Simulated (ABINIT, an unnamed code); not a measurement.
# CsI (Pm-3m): one start, several treatments of the self-energy, part 2 of 2

Aim: compare treatments of exchange, screening and correlation for the gap of CsI (Pm-3m).

ABINIT 10.8.3; PBE and many-body steps on it, plane waves. Known limits of the many-body steps: not at the basis limit; no spin-orbit coupling.

So far. Step 5 (G0W0, von der Linden-Horsch plasmon pole): Against G0W0 in ABINIT (4×4×4 mesh, 219 bands, screening to 212.2 eV, Godby-Needs plasmon pole), the gap moves by +0.098 eV. Step 6 (G0W0, Hybertsen-Louie plasmon pole): Against G0W0 in ABINIT (4×4×4 mesh, 219 bands, screening to 212.2 eV, Godby-Needs plasmon pole), the gap moves by +0.125 eV.

## 7. One-shot Hartree-Fock

This step: one-shot Hartree-Fock on PBE, plane waves, norm-conserving pseudopotentials.

The input, run.abi:

```
acell 3*1.0 Angstrom
rprim 
  4.566700000000 0.000000000000 0.000000000000
  0.000000000000 4.566700000000 0.000000000000
  0.000000000000 0.000000000000 4.566700000000
ntypat 2
znucl 55 53
natom 2
typat 1 2
xred 
  0.000000000000 0.000000000000 0.000000000000
  0.500000000000 0.500000000000 0.500000000000
pp_dirpath "pseudos"
pseudos "Cs.upf, I.upf"
ecut 31
ngkpt 4 4 4
nshiftk 1
shiftk 0 0 0
kptopt 1
chksymbreak 0
istwfk *1
occopt 1
irdwfk 1
optdriver 4
nband 12
gwcalctyp 5
ecutsigx 31
symsigma 1
nkptgw 2
kptgw 
  0.5000000000 0.5000000000 0.0000000000
  0.0000000000 0.0000000000 0.0000000000
bdgw 
  6 10
  6 11
ixc_sigma 40
fftgw 31
indata_prefix "in"
outdata_prefix "out"
tmpdata_prefix "tmp"
```

Run with:

```sh
OMP_NUM_THREADS=1 mpirun -n 4 abinit run.abi > log
```

Numbers of over 12 decimals in the logs are rounded to 6 here.

Output:

```text
.Version 10.8.3 of ABINIT. v10.8.2 released Aug 2026.

 Symmetries : space group Pm -3 m (#221); Bravais cP (primitive cubic)
[... echo of the input left out ...]
== DATASET  1 ==================================================================
-   mpi_nproc: 4, omp_nthreads: 1 (-1 if OMP is not activated)

--- !DatasetInfo
iteration_state: {dtset: 1, }
dimensions: {natom: 2, nkpt: 10, mband: 12, nsppol: 1, nspinor: 1, nspden: 1, mpw: 5400, }
cutoff_energies: {ecut:  31.0, pawecutdg:  -1.0, }
[...]
Band     E0 <VxcDFT>   SigX SigC(E0)      Z dSigC/dE  Sig(E)    E-E0       E
[...]
10   5.570  -6.929  -3.251   0.000   1.000   0.000  -3.251   3.678   9.248
       11   5.570  -6.929  -3.251   0.000   1.000   0.000  -3.251   3.678   9.248

== END DATASET(S) ==============================================================
================================================================================

 -outvars: echo values of variables after computation  --------
           etotal      0.0000000000E+00
            nband          12
             nkpt          10
          spgroup         221
 [... the other variables as echoed above ...]

 Calculation completed.
```

Numbers from this step:

| Item | Value |
| --- | --- |
| quasiparticle gap on the points computed | 10.58 eV |
| starting gap on the mesh | 3.883 eV |
| k of the valence top | 0.5, 0.5, 0 |
| k of the conduction bottom | 0, 0, 0 |
| least direct quasiparticle gap on the computed points | 10.69 eV |

Against G0W0 in ABINIT (4×4×4 mesh, 219 bands, screening to 212.2 eV, Godby-Needs plasmon pole), the gap moves by +4.910 eV.

## 8. Screening, 4×4×4 mesh, 219 bands, screening to 212.2 eV

This step: RPA screening on PBE, plane waves, norm-conserving pseudopotentials.

Changes to run.abi since step 7:

```diff
@@ -23,16 +23,14 @@
 irdwfk 1
-optdriver 4
-nband 12
-gwcalctyp 5
-ecutsigx 31
-symsigma 1
-nkptgw 2
-kptgw 
-  0.5000000000 0.5000000000 0.0000000000
-  0.0000000000 0.0000000000 0.0000000000
-bdgw 
-  6 10
-  6 11
-ixc_sigma 40
-fftgw 31
+optdriver 3
+nband 219
+ecuteps 7.8
+inclvkb 2
+awtr 1
+symchi 1
+gwcalctyp 2
+nfreqre 16
+freqremax 40 eV
+nfreqim 8
+spmeth 1
+nomegasf 120
 indata_prefix "in"
```

Output:

```text
.Version 10.8.3 of ABINIT. v10.8.2 released Aug 2026.

 Symmetries : space group Pm -3 m (#221); Bravais cP (primitive cubic)
[... echo of the input left out ...]
== DATASET  1 ==================================================================
-   mpi_nproc: 4, omp_nthreads: 1 (-1 if OMP is not activated)

--- !DatasetInfo
iteration_state: {dtset: 1, }
dimensions: {natom: 2, nkpt: 10, mband: 219, nsppol: 1, nspinor: 1, nspden: 1, mpw: 5400, }
cutoff_energies: {ecut:  31.0, pawecutdg:  -1.0, }
electrons: {nelect:   1.60000000E+01, charge:   0.00000000E+00, occopt:   1.00000000E+00, tsmear:   1.00000000E-02, }

 SCREENING: Calculation of the susceptibility and dielectric matrices

 Based on a program developped by R.W. Godby, V. Olevano, G. Onida, and L. Reining.
 Incorporated in ABINIT by V. Olevano, G.-M. Rignanese, and M. Torrent.
.Using double precision arithmetic ; gwpc =  8

[... cell and pseudopotentials left out ...]
--------------------------------------------------------------------------------

 ==== K-mesh for the wavefunctions ====
 Number of points in the irreducible wedge :    10
[... list of points left out ...]
 Together with 48 symmetry operations and time-reversal symmetry
 yields    64 points in the full Brillouin Zone.

 ==== Q-mesh for the screening function ====
 Number of points in the irreducible wedge :    10
[... list of points left out ...]
 Together with 48 symmetry operations and time-reversal symmetry
 yields    64 points in the full Brillouin Zone.

 setmesh: FFT mesh size selected  =    36x   36x   36
          total number of points  =        46656

 vcoul_init : cutoff-mode = AUXILIARY_FUNCTION
 q-points for optical limit:   1
     1)      0.000010    0.000020    0.000030

- screening: taking advantage of time-reversal symmetry
- Maximum band index for partially occupied states nbvw = 8
- Remaining bands to be divided among processors   nbcw = 211
- Number of bands treated by each node ~52

 Number of electrons calculated from density =   16.0000; Expected =   16.0000
 average of density, n =  0.024895
 r_s =    2.1245
 omega_plasma =   15.2200 [eV]

 calculating chi0 at frequencies [eV] :
  1    0.000000E+00    0.000000E+00
  2    2.666667E+00    0.000000E+00
  3    5.333333E+00    0.000000E+00
[...]
23    0.000000E+00    3.876259E+01
 24    0.000000E+00    5.457815E+01

--------------------------------------------------------------------------------
  q-point number  1        q = ( 0.000000, 0.000000, 0.000000) [r.l.u.]
--------------------------------------------------------------------------------
[... chi0 elements left out ...]
  [... further frequencies ...]

 No. of calculated frequencies >  15, stop printing
 For q-point:  0.000010 0.000020 0.000030
  dielectric constant =   3.1401
  dielectric constant without local fields =   3.8250

  Average fulfillment of the sum rule on Im[epsilon] for q-point    1 :     98.23  [%]
[... wings left out ...]
  q-point number  2        q = ( 0.250000, 0.000000, 0.000000) [r.l.u.]
--------------------------------------------------------------------------------
[... chi0 elements left out ...]
  [... further frequencies ...]

 No. of calculated frequencies >  15, stop printing
  Average fulfillment of the sum rule on Im[epsilon] for q-point    2 :    106.32  [%]

 [... 8 further q-points ...]
```

This step gave:

```yaml
eps_infinity_with_local_fields_on_this_mesh_along_the_program_s_q_direction: 3.140
the_same_without_local_fields: 3.825
plasma_frequency: 15.22 eV
plane_waves_in_the_screening_matrix: 691
```

## 9. G0W0, contour deformation

This step: G0W0 on PBE, plane waves, norm-conserving pseudopotentials.

Changes to run.abi since step 8:

```diff
@@ -23,14 +23,17 @@
 irdwfk 1
-optdriver 3
+optdriver 4
 nband 219
+gwcalctyp 2
+ecutsigx 31
+symsigma 1
+nkptgw 2
+kptgw 
+  0.5000000000 0.5000000000 0.0000000000
+  0.0000000000 0.0000000000 0.0000000000
+bdgw 
+  6 10
+  6 11
 ecuteps 7.8
-inclvkb 2
-awtr 1
-symchi 1
-gwcalctyp 2
-nfreqre 16
-freqremax 40 eV
-nfreqim 8
-spmeth 1
-nomegasf 120
+irdscr 1
+gwmem 01
 indata_prefix "in"
```

Output:

```text
.Version 10.8.3 of ABINIT. v10.8.2 released Aug 2026.

 Symmetries : space group Pm -3 m (#221); Bravais cP (primitive cubic)
[... echo of the input left out ...]
== DATASET  1 ==================================================================
-   mpi_nproc: 4, omp_nthreads: 1 (-1 if OMP is not activated)

--- !DatasetInfo
iteration_state: {dtset: 1, }
dimensions: {natom: 2, nkpt: 10, mband: 219, nsppol: 1, nspinor: 1, nspden: 1, mpw: 5400, }
cutoff_energies: {ecut:  31.0, pawecutdg:  -1.0, }
[...]
Band     E0 <VxcDFT>   SigX SigC(E0)      Z dSigC/dE  Sig(E)    E-E0       E
[...]
11   5.570  -6.929  -3.251  -3.097   0.831  -0.203  -6.446   0.483   6.053
       11   0.000   0.000   0.000   0.000   0.000   0.000   0.000   0.000   0.000

== END DATASET(S) ==============================================================
================================================================================

 -outvars: echo values of variables after computation  --------
           etotal      0.0000000000E+00
            nband         219
             nkpt          10
          spgroup         221
 [... the other variables as echoed above ...]

 Calculation completed.
```

This step gave:

| Property | Result |
| --- | --- |
| G0W0 gap on the points computed | 5.635 eV |
| starting gap on the mesh | 3.883 eV |
| k of the valence top | 0.5, 0.5, 0 |
| k of the conduction bottom | 0, 0, 0 |
| least direct G0W0 gap on the computed points | 5.734 eV |

Against G0W0 in ABINIT (4×4×4 mesh, 219 bands, screening to 212.2 eV, Godby-Needs plasmon pole), the gap moves by −0.036 eV.

## 10. The runs together

| run | mesh | bands | screening cutoff (eV) | DFT gap (eV) | gap on the mesh (eV) | direct (eV) | ε∞ used |
| --- | --- | --- | --- | --- | --- | --- | --- |
| G0W0, Godby-Needs plasmon pole | 4×4×4 | 219 | 212.2 | 3.883 | 5.671 | 5.770 | 3.12 |
| G0W0, von der Linden-Horsch plasmon pole | 4×4×4 | 219 | 212.2 | 3.883 | 5.769 | 5.870 | 3.12 |
| G0W0, Hybertsen-Louie plasmon pole | 4×4×4 | 219 | 212.2 | 3.883 | 5.796 | 5.893 | 3.12 |
| one-shot Hartree-Fock | 4×4×4 | - | - | 3.883 | 10.581 | 10.690 | - |
| G0W0, contour deformation | 4×4×4 | 219 | 212.2 | 3.883 | 5.635 | 5.734 | 3.14 |

## 11. Summary of results

```
G0W0, Godby-Needs plasmon pole           : 5.671 eV
G0W0, von der Linden-Horsch plasmon pole : 5.769 eV
G0W0, Hybertsen-Louie plasmon pole       : 5.796 eV
one-shot Hartree-Fock                    : 10.581 eV
G0W0, contour deformation                : 5.635 eV
known limits                             : not at the basis limit; no spin-orbit coupling
```

**Reading.** G0W0, von der Linden-Horsch plasmon pole: +0.098 eV against G0W0, Godby-Needs plasmon pole. G0W0, Hybertsen-Louie plasmon pole: +0.125 eV against G0W0, Godby-Needs plasmon pole. One-shot Hartree-Fock: +4.910 eV against G0W0, Godby-Needs plasmon pole. G0W0, contour deformation: −0.036 eV against G0W0, Godby-Needs plasmon pole. Bare exchange alone opens the gap to 10.58 eV; against G0W0, correlation takes back 4.91 eV. Bands and cutoff are finite, so the gap is not at the basis limit. The miss can reach some tenths of an eV and take either sign; the mesh is an error of its own. In the G0W0 runs levels were corrected at 2 k points alone, so a gap called «on the mesh» is the least over those, and an edge elsewhere would be missed. The many-body steps are scalar-relativistic: spin-orbit coupling is not in them.

[Paths, hosts, dates, memory and timing lines, banners, echoed tables and standing remarks are left out of the program output.]

[Logs are printed without paths, hosts, clocks, repeated set-up lines and the standing remarks that a program may print on its own settings, such as how far it seeks lower states.]

[Runs of the session that timed out or met a known fault of the program may be left out.]

[Hosts, paths, dates, database ids (printed as entryN), source tags and the programs' standing remarks are cut or masked in the printed files.]

[G0W0 gaps are taken among the corrected bands and points alone; a level outside them can change the order at an edge.]

[Where the unnamed code stands beside ABINIT at settings called matched, ABINIT's density can come from a denser mesh and the files from another edition; pairs whose starting gaps differed by over 0.03 eV were left out, so agreement reads better than it is.]
